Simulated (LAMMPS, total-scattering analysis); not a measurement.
**liquid mixture of formic acid and dimethyl sulfoxide: melt, cool and scatter**

Aim: a model of liquid mixture of formic acid and dimethyl sulfoxide on cooling, with the X-ray and neutron patterns it would give.

Method: classical molecular dynamics (LAMMPS): MMFF94-type bonds, angles, torsions and radii, charges as in the data file (Halgren, J. Comput. Chem. 17, 490 (1996)) in harmonic and 12-6 forms. Composition: 88 formic acid and 28 dimethyl sulfoxide; C 20.0, S 3.9, O 28.3, H 47.8 atom %; 720 atoms.

## The run

The step of 1 fs has to resolve the fastest vibration, that of H. Molecules are dropped in at random, pushed apart by a soft potential and run hot for a few ps, which mixes fast species.

data.lmp:

```
liquid mixture of formic acid and dimethyl sulfoxide

720 atoms
7 atom types
604 bonds
7 bond types
772 angles
8 angle types
512 dihedrals
4 dihedral types
88 impropers
1 improper types

0 20.65766 xlo xhi
0 20.65766 ylo yhi
0 20.65766 zlo zhi

Masses

1 12.0110  # C
2 32.0600  # S
3 15.9990  # O
4 1.0080  # H
5 15.9990  # O
6 12.0110  # C
7 1.0080  # H

Bond Coeffs

1 204.5 1.813
2 631.1 1.5
3 343 1.093
4 417.5 1.355
5 932 1.222
6 532.8 0.981
7 334.6 1.101

Angle Coeffs

1 45.63 107.94
2 37.13 108.84
3 101.83 93.27
4 101.33 107.1
5 41.96 111.95
6 83.12 124.42
7 58.94 108.25
8 48.22 123.44

Dihedral Coeffs

1 0 0 0.536 0
2 0 0 0.212 0
3 1.662 6.152 -0.058 0
4 -2.285 4.737 0.468 0

Improper Coeffs

1 25.69 0

Atoms # full

1 1 1 0.19350 17.0416 0.5650 15.2294 0 0 0
2 1 2 0.11300 16.2450 2.1216 15.6933 0 0 0
3 1 1 0.19350 16.2217 1.7906 17.4717 0 0 0
4 1 3 -0.50000 17.2338 3.2236 15.4525 0 0 0
5 1 4 -0.00000 17.1939 0.5608 14.1475 0 0 0
6 1 4 -0.00000 16.3961 20.3860 15.5066 0 -1 0
[... further atoms, bonds and angles left out ...]
```

in.lmp:

```
# liquid mixture of formic acid and dimethyl sulfoxide
units real
atom_style full
boundary p p p
bond_style harmonic
angle_style harmonic
dihedral_style opls
improper_style harmonic
special_bonds lj 0 0 0.5 coul 0 0 0.75
read_data data.lmp
neigh_modify delay 0 every 1 check yes one 4000
comm_modify cutoff 12.0
timestep 0.5
thermo_style custom step time temp pe press density
thermo_modify norm yes
# push overlapping molecules apart
pair_style soft 2.6
pair_coeff * * 0.0
variable a equal ramp(1,60)
fix ad all adapt 1 pair soft a * * v_a
velocity all create 450 304306 mom yes dist gaussian
fix lim all nve/limit 0.03
fix lan all langevin 450 450 50 304307 zero yes
thermo 1000
run 3000 post no
unfix ad
pair_style lj/cut/coul/long 9.0
pair_modify mix arithmetic tail yes
pair_coeff 1 1 0.0678 3.3680   # C
pair_coeff 2 2 0.2681 3.6400   # S
pair_coeff 3 3 0.0763 2.9870   # O
pair_coeff 4 4 0.0216 2.5400   # H
pair_coeff 5 5 0.0763 3.0430   # O
pair_coeff 6 6 0.0678 3.4070   # C
pair_coeff 7 7 0.0100 1.2000   # H
kspace_style pppm 1.0e-4
thermo 100
minimize 1e-5 1e-3 300 3000
reset_timestep 0
velocity all create 450 304308 mom yes dist gaussian
thermo 1000
run 2000 post no
unfix lim
unfix lan
timestep 1
thermo 1250
fix md all nvt temp 450 450 100
run 5000 post no
unfix md
thermo 1500
fix md all nvt temp 450 380 100
run 3000 post no
unfix md
thermo 4000
fix md all nvt temp 380 380 100
run 8000 post no
unfix md
print "== production at 380 K"
dump d all custom 400 T380.traj id type xu yu zu
dump_modify d sort id format float %.3f
thermo 200
fix md all nvt temp 380 380 100
run 8000 post no
unfix md
undump d
write_dump all custom T380.dump id type xs ys zs modify sort id
thermo 1500
fix md all nvt temp 380 300 100
run 3000 post no
unfix md
thermo 4000
fix md all nvt temp 300 300 100
run 8000 post no
unfix md
print "== production at 300 K"
dump d all custom 400 T300.traj id type xu yu zu
dump_modify d sort id format float %.3f
thermo 200
fix md all nvt temp 300 300 100
run 8000 post no
unfix md
undump d
write_dump all custom T300.dump id type xs ys zs modify sort id
```

```console
$ lmp -in in.lmp -log none -nocite
```

```text
[a thinned log: between the lines shown up to 5 are left out unmarked, longer gaps are marked]
LAMMPS (22 Jul 2025 - Update 4)
Reading data file ...
  orthogonal box = (0 0 0) to (20.65766 20.65766 20.65766)
  720 atoms
  orthogonal box = (0 0 0) to (20.65766 20.65766 20.65766)
  604 bonds
  772 angles
  512 dihedrals
  88 impropers
   Step          Time           Temp          PotEng         Press         Density
         0   0              450            0.52300955     14128.364      1.1750003
      1000   500            434.92267      1.3883056      13277.361      1.1750003
      2000   1000           430.18135      1.2949231      16012.334      1.1750003
      3000   1500           407.17466      1.268951       19567.298      1.1750003
[... 7 lines left out ...]
      3100   1550           407.17466     -4.9958493      3733.7336      1.1750003
[... 6 lines left out ...]
     -2.03886121354971  -5.25378892849661  -5.25436480788243
[... 13 lines left out ...]
      7000   6000           454.47107     -3.9450457      2417.5755      1.1750003
[... 13 lines left out ...]
== production at 380 K (one thermo line in eight is kept)
[... 6 lines left out ...]
     26000   25000          398.29876     -4.2227311      3597.6002      1.1750003
[... 11 lines left out ...]
     37000   36000          300.36207     -4.4837558      2671.8431      1.1750003
Loop time of 17.1219 s on 1 MPI rank(s) for 8000 steps with 720 atoms
== production at 300 K (one thermo line in eight is kept)
   Step          Time           Temp          PotEng         Press         Density
     37000   36000          300.36207     -4.4837558      2671.8431      1.1750003
     38600   37600          303.66367     -4.5075248     -115.2714       1.1750003
     40200   39200          287.69645     -4.5092679      552.5751       1.1750003
     41800   40800          304.14796     -4.4823019     -47.049653      1.1750003
     43400   42400          310.02291     -4.5010008      1374.6948      1.1750003
     45000   44000          304.19438     -4.4805874      3719.0087      1.1750003
Loop time of 17.0524 s on 1 MPI rank(s) for 8000 steps with 720 atoms
```

Run time: 100 s on 1 thread of Arm Neoverse V2 (shared host), peak memory 0.15 GiB.

## Analysis

S(Q) is the Faber–Ziman total, Σ ci cj fi fj (Sij − 1)/⟨f⟩² + 1. Below 4 Å⁻¹ the partials are summed on the cell's own reciprocal vectors (from 0.30 Å⁻¹) and folded with a Gaussian of σ = 0.07 Å⁻¹; above it they are transforms of g(r) out to 10.3 Å, tapered over the last 40 %. X-rays take neutral-atom form factors, neutrons coherent lengths (C 6.6472, S 2.847, O 5.8037, H 6.6681 fm). Hydrogen is taken as deuterium. G(r) = 4πrρ₀[g(r) − 1] carries the resolution of a Lorch-windowed transform up to 20 Å⁻¹. The patterns are simulated, not measured. Fixed charges and no polarisation: packing, hydrogen bonds, ion pairing where there are ions, and mobility carry the force field's bias. Each stop is averaged over 20 or 21 frames.

```
T (K)   state  density (g/cm³)  first clear X-ray maximum (Å⁻¹)  its height (X-ray)  first clear neutron maximum (Å⁻¹)  its height (neutron)                  held  D over the elements, rough (10⁻⁹ m²/s)
  380  liquid            1.175                             1.66                2.34                               1.67                  1.84  volume, 0.2 GPa mean                                 1.9 (C)
  300  liquid            1.175                             1.66                2.21                               1.70                  1.85  volume, 0.2 GPa mean                                   2 (C)
```

neutron S(Q):

```tsv
Q (Å⁻¹)	380 K	300 K
0.8	0.29	0.27
1.1	0.48	0.44
1.4	1.01	1.03
1.7	1.83	1.85
2.0	1.49	1.51
2.3	1.18	1.18
2.6	0.96	0.94
2.9	0.84	0.83
3.2	0.79	0.80
3.5	0.79	0.80
3.8	0.80	0.79
4.1	0.80	0.81
4.4	0.82	0.82
4.7	0.85	0.85
5.0	0.89	0.89
5.3	0.93	0.93
5.6	0.96	0.96
5.9	0.98	0.98
6.2	1.00	1.00
6.5	1.06	1.05
6.8	1.14	1.13
7.1	1.19	1.20
7.4	1.20	1.21
7.7	1.15	1.15
8.0	1.07	1.07
8.3	1.01	1.01
8.6	0.97	0.97
8.9	0.95	0.95
```

At 300 K the maxima of S(Q), Q in Å⁻¹ (height), are X-ray: 1.66 (2.21), 5.60 (1.18), 11.55 (1.06), 14.70 (1.07); neutron: 1.70 (1.85), 7.29 (1.22), 12.17 (1.05). Its shells:

| pair | first peak (Å) | g there | first minimum (Å) | g there | neighbours | kind | X-ray weight (f = Z) | neutron weight |
| --- | --- | --- | --- | --- | --- | --- | --- | --- |
| O–H | 0.99 | 11.0 | 1.26 | 0.00 | 0.4 H per O, 0.3 O per H | within molecules | 0.10 | 0.27 |
| C–H | 1.09 | 32.0 | 1.40 | 0.00 | 1.8 H per C, 0.7 C per H | within molecules | 0.05 | 0.22 |
| C–O | 1.22 | 18.9 | 1.58 | 0.00 | 1.2 O per C, 0.9 C per O | within molecules | 0.26 | 0.11 |
| S–O | 1.50 | 18.0 | 1.94 | 0.00 | 1.0 O per S, 0.1 S per O | within molecules | 0.14 | 0.01 |
| H–H | 1.78 | 3.8 | 2.06 | 0.13 | 1.0 | within molecules | 0.01 | 0.26 |
| C–S | 1.82 | 26.2 | 2.32 | 0.00 | 0.4 S per C, 2.0 C per S | within molecules | 0.07 | 0.01 |
| O–O | 2.25 | 4.6 | 2.44 | 0.37 | 0.9 | within molecules | 0.25 | 0.07 |
| S–H | 2.41 | 11.5 | 2.72 | 0.42 | 6.3 H per S, 0.5 S per H | within molecules | 0.03 | 0.02 |
| C–C | 2.66 | 1.4 | 3.00 | 0.02 | 0.4 | within molecules | 0.07 | 0.04 |

The tapered transform alone would put 1.76 at the neutron maximum of 1.70 Å⁻¹, where the reciprocal vectors give 1.85; the two routes agree.

**Reading.** From 380 to 300 K the sample stays a liquid at fixed density. Distances within molecules give the sharpest pair functions, and with hydrogen they rule the neutron S(Q) at high Q: O–H 0.99 Å, C–H 1.09 Å, C–O 1.22 Å, S–O 1.50 Å, H–H 1.78 Å and C–S 1.82 Å (first peaks only). On the last frame 100 % of the H on O, N or F point at an acceptor of another molecule or at an anion within hydrogen-bond range (2.35 Å to O, N, F; 2.85 Å to Cl, Br, I).

[Logs are printed without paths, hosts, clocks, repeated set-up lines and the standing remarks that a program may print on its own settings, such as how far it seeks lower states.]
